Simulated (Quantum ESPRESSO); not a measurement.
# Magnetic state of PrO from several starts

Wanted: the moments of PrO and the energy of each order that was tried.

Calculated with Quantum ESPRESSO 7.5; PBE; plane waves with SSSP 1.3 efficiency PBE potentials, no spin-orbit coupling.

This is a report of a sequence of runs, with most program output left out.

**1. The structure**

Symmetry: Fm-3m, No. 225, cubic system. Conventional cell: a = 5.079 Å, b = 5.079 Å, c = 5.079 Å, α = 90.00°, β = 90.00°, γ = 90.00°. Nearest to Pr lie 6 O at 2.54 Å. Nearest to O lie 6 Pr at 2.54 Å. Farther neighbours and most contacts between anions are not listed.

The cell comes from Materials Project 2023-11-01, a database of computed structures, and need not be the stable phase.

**2. Run 1, typed as ferro +**

The signs are those of the starting moments on the seeded atoms, the atoms that are given a moment.

Contents of pw.in:

```
&CONTROL
  calculation = 'scf'
  prefix = 'pwscf'
  outdir = './tmp'
  pseudo_dir = './pseudo'
  disk_io = 'nowf'
/
&SYSTEM
  ibrav = 0
  celldm(1) = 8
  nat = 2
  ntyp = 2
  ecutwfc = 55
  ecutrho = 440
  nbnd = 17
  occupations = 'smearing'
  smearing = 'fd'
  degauss = 0.00367493
  nspin = 2
  starting_magnetization(1) = 0.1538
  starting_magnetization(2) = 0
/
&ELECTRONS
  conv_thr = 4d-09
  electron_maxstep = 150
  mixing_beta = 0.3
/
ATOMIC_SPECIES
Pr    140.9077 Pr.paw.z_13.atompaw.wentzcovitch.v1.2.upf
O      15.9990 O.pbe-n-kjpaw_psl.0.1.UPF
CELL_PARAMETERS alat
   0.0000000000000    0.5998384139518    0.5998384139518
   0.5998384139518    0.0000000000000    0.5998384139518
   0.5998384139518    0.5998384139518    0.0000000000000
ATOMIC_POSITIONS crystal
Pr      0.0000000000    0.0000000000    0.0000000000
O       0.5000000000    0.5000000000    0.5000000000
K_POINTS automatic
8 8 8 0 0 0
```

The run is started by

```sh
$ OMP_NUM_THREADS=1 mpirun -n 2 pw.x -nk 2 -in pw.in > pw.out
```

Elapsed: 44 s, on 2 MPI ranks of Intel Xeon Platinum 8375C at 2.90GHz (Ice Lake), shared host; peak memory 0.5 GiB; 88 s of CPU time.

Spin moment in the atom's sphere by atom:

```csv
atom,spin moment in the atom's sphere (μB)
Pr1,2.12
O2,-0.05
```

Read from the output:

```yaml
smearing_term_ts: 0.05878 eV
magnetization: 2.477 μB
absolute_magnetization: 2.603 μB
final_state: ferromagnetic
```

**3. Run 2 (antiferro q=(0,1/2,1/2) +−)**

This order needs a doubled cell of 4 atoms. The wavevector q is in fractions of the reciprocal vectors of the crystal's primitive cell, as the cells of these inputs are built from it; moments change sign between cells as cos(2π q·R).

Contents of pw.in:

```
&CONTROL
  calculation = 'scf'
  prefix = 'pwscf'
  outdir = './tmp'
  pseudo_dir = './pseudo'
  disk_io = 'nowf'
/
&SYSTEM
  ibrav = 0
  celldm(1) = 8
  nat = 4
  ntyp = 3
  ecutwfc = 55
  ecutrho = 440
  nbnd = 27
  occupations = 'smearing'
  smearing = 'fd'
  degauss = 0.00367493
  nspin = 2
  starting_magnetization(1) = 0.1538
  starting_magnetization(2) = -0.1538
  starting_magnetization(3) = 0
/
&ELECTRONS
  conv_thr = 8d-09
  electron_maxstep = 150
  mixing_beta = 0.3
/
ATOMIC_SPECIES
Pr1   140.9077 Pr.paw.z_13.atompaw.wentzcovitch.v1.2.upf
Pr2   140.9077 Pr.paw.z_13.atompaw.wentzcovitch.v1.2.upf
O      15.9990 O.pbe-n-kjpaw_psl.0.1.UPF
CELL_PARAMETERS alat
   0.0000000000000    0.5998384139518    0.5998384139518
   1.1996768279036    0.0000000000000    1.1996768279036
   1.1996768279036    0.5998384139518    0.5998384139518
ATOMIC_POSITIONS crystal
Pr1     0.0000000000    0.0000000000    0.0000000000
Pr2     0.0000000000    0.5000000000    0.0000000000
O       0.5000000000    0.0000000000    0.5000000000
O       0.5000000000    0.5000000000    0.5000000000
K_POINTS automatic
8 4 8 0 0 0
```

Run time: 19 min. Hardware: 2 MPI ranks; peak memory 0.98 GiB.

Residual by cycle:

cycle, log10 residual and a bar from the least value:
```
        1        1.2 ############################
       10        1.5 ##############################
       20       -2.1 ######
       29       -2.8 ##
       38       -3.0 
       47       -1.8 ########
       57       -2.3 #####
       66       -2.0 #######
       75       -1.6 #########
       84       -0.4 #################
       94       -1.7 #########
      103       -1.0 #############
```

The run was cut off at its time limit.

After 103 cycles the residual stands at 0.10.

**4. Run 3 (antiferro q=(0,0,1/2) +−)**

The cell is doubled to 4 atoms to hold this order.

Edit pw.in of step 3 so:

```diff
@@ -34,10 +34,10 @@
    0.0000000000000    0.5998384139518    0.5998384139518
-   1.1996768279036    0.0000000000000    1.1996768279036
-   1.1996768279036    0.5998384139518    0.5998384139518
+   0.5998384139518    0.0000000000000    0.5998384139518
+   1.1996768279036    1.1996768279036    0.0000000000000
 ATOMIC_POSITIONS crystal
 Pr1     0.0000000000    0.0000000000    0.0000000000
-Pr2     0.0000000000    0.5000000000    0.0000000000
-O       0.5000000000    0.0000000000    0.5000000000
-O       0.5000000000    0.5000000000    0.5000000000
+Pr2     0.0000000000    0.0000000000    0.5000000000
+O       0.5000000000    0.5000000000    0.2500000000
+O       0.5000000000    0.5000000000    0.7500000000
 K_POINTS automatic
-8 4 8 0 0 0
+8 8 4 0 0 0
```

Elapsed: 5.4 min, on 2 MPI ranks; peak memory 0.95 GiB; 11 min of CPU time.

Spin moment in the atom's sphere by atom:

```
atom  spin moment in the atom's sphere (μB)
 Pr1                                   1.99
 Pr2                                  -1.99
  O3                                   0.00
  O4                                   0.00
```

Read from the output:

```
smearing term TS       : 0.06319 eV
magnetization          : 0 μB
absolute magnetization : 4.555 μB
final state            : antiferromagnetic
```

**5. Run 4 (no spin polarisation)**

Contents of pw.in:

```
&CONTROL
  calculation = 'scf'
  prefix = 'pwscf'
  outdir = './tmp'
  pseudo_dir = './pseudo'
  disk_io = 'nowf'
/
&SYSTEM
  ibrav = 0
  celldm(1) = 8
  nat = 2
  ntyp = 2
  ecutwfc = 55
  ecutrho = 440
  nbnd = 16
  occupations = 'smearing'
  smearing = 'fd'
  degauss = 0.00367493
/
&ELECTRONS
  conv_thr = 4d-09
  electron_maxstep = 150
  mixing_beta = 0.3
/
ATOMIC_SPECIES
Pr    140.9077 Pr.paw.z_13.atompaw.wentzcovitch.v1.2.upf
O      15.9990 O.pbe-n-kjpaw_psl.0.1.UPF
CELL_PARAMETERS alat
   0.0000000000000    0.5998384139518    0.5998384139518
   0.5998384139518    0.0000000000000    0.5998384139518
   0.5998384139518    0.5998384139518    0.0000000000000
ATOMIC_POSITIONS crystal
Pr      0.0000000000    0.0000000000    0.0000000000
O       0.5000000000    0.5000000000    0.5000000000
K_POINTS automatic
8 8 8 0 0 0
```

The job ended after 21 s (2 MPI ranks; peak memory 0.31 GiB).

Read from the output:

| Quantity | Value |
| --- | --- |
| smearing term TS | 0.09817 eV |
| final state | non-magnetic (no spin polarisation) |

**6. Ranking**

An order is kept where moments of 0.15 μB or more survive with the typed signs; meshes match where a doubled cell samples the same k points as the first cell.

Orders:

```
                   start        final state  typed order kept  energy over the lowest (meV a seeded atom)  largest site moment (μB)  net moment (μB a cell of the first run)  mesh matched  CPU time (s)
                 ferro +      ferromagnetic               yes                                       4.014                     2.117                                    2.477           yes         87.81
antiferro q=(0,0,1/2) +-  antiferromagnetic               yes                                           0                     1.993                                        0           yes         645.6
    no spin polarisation       non-magnetic                 -                                       473.8                         0                                        0           yes         42.17
```

**7. The lowest state again, with its states saved**

Contents of pw.in:

```
&CONTROL
  calculation = 'scf'
  prefix = 'pwscf'
  outdir = './tmp'
  pseudo_dir = './pseudo'
  disk_io = 'low'
/
&SYSTEM
  ibrav = 0
  celldm(1) = 8
  nat = 4
  ntyp = 3
  ecutwfc = 55
  ecutrho = 440
  nbnd = 31
  occupations = 'smearing'
  smearing = 'fd'
  degauss = 0.00367493
  nspin = 2
  starting_magnetization(1) = 0.1538
  starting_magnetization(2) = -0.1538
  starting_magnetization(3) = 0
/
&ELECTRONS
  conv_thr = 8d-09
  electron_maxstep = 150
  mixing_beta = 0.3
/
ATOMIC_SPECIES
Pr1   140.9077 Pr.paw.z_13.atompaw.wentzcovitch.v1.2.upf
Pr2   140.9077 Pr.paw.z_13.atompaw.wentzcovitch.v1.2.upf
O      15.9990 O.pbe-n-kjpaw_psl.0.1.UPF
CELL_PARAMETERS alat
   0.0000000000000    0.5998384139518    0.5998384139518
   0.5998384139518    0.0000000000000    0.5998384139518
   1.1996768279036    1.1996768279036    0.0000000000000
ATOMIC_POSITIONS crystal
Pr1     0.0000000000    0.0000000000    0.0000000000
Pr2     0.0000000000    0.0000000000    0.5000000000
O       0.5000000000    0.5000000000    0.2500000000
O       0.5000000000    0.5000000000    0.7500000000
K_POINTS automatic
8 8 4 0 0 0
```

Wall time 5.5 min (2 MPI ranks); peak memory 0.96 GiB; 11 min of CPU time.

Read from the output:

```
smearing term TS       : 0.06318 eV
magnetization          : 0 μB
absolute magnetization : 4.555 μB
final state            : antiferromagnetic
largest moment         : 1.993 μB
```

**8. Projections on atomic orbitals**

projwfc.x projects the saved states on orthogonalised atomic orbitals of the pseudopotential files.

The job ended after 7.2 s (2 MPI ranks; peak memory 0.37 GiB; 14 s of CPU time).

```csv
atom,moment in the sphere (μB),Löwdin moment (μB),Löwdin charge (e)
Pr1,1.993,2.245,12.923
Pr2,-1.993,-2.245,12.923
O3,0.000,0.000,6.057
O4,0.000,0.000,6.057
```

**9. Summary of results**

```
lowest state found      : antiferromagnetic (from antiferro q=(0,0,1/2) +-)
largest site moment     : 1.99 μB
next state with moments : ferromagnetic, 4.01 meV a seeded atom higher
state without moments   : 474 meV a seeded atom higher
```

What this shows: Forming the moments gains more than four times the spread of the orders, as local moments do. The smearing terms TS of the orders run from 32 to 59 meV a seeded atom, so the differences would change at a smaller width: an order with a larger TS is lowered more by the smearing. The largest moment reads 1.99 μB in the sphere and 2.25 μB by Löwdin projection; a site moment hangs on how space is shared out. This is the lowest of 3 collinear or spinless starts, no proof of the ground state. 1 further start did not converge. Open 4f shells have many stationary orbital fillings, so the state need not be the lowest, and spin-only moments miss the orbital part. Without a U the 4f states are treated as itinerant, which they seldom are.

[Logs and program files are shortened in this print: banners, set-up blocks, solver, clock and traceback lines can be left out without a mark of their own.]

[Logs are printed without paths, hosts, clocks, repeated set-up lines and the standing remarks that a program may print on its own settings, such as how far it seeks lower states.]

[Hosts, paths, dates, database ids (printed as entryN), source tags and the programs' standing remarks are cut or masked in the printed files.]

[Where a cell is said to come from a database of computed structures, the database is the Materials Project.]
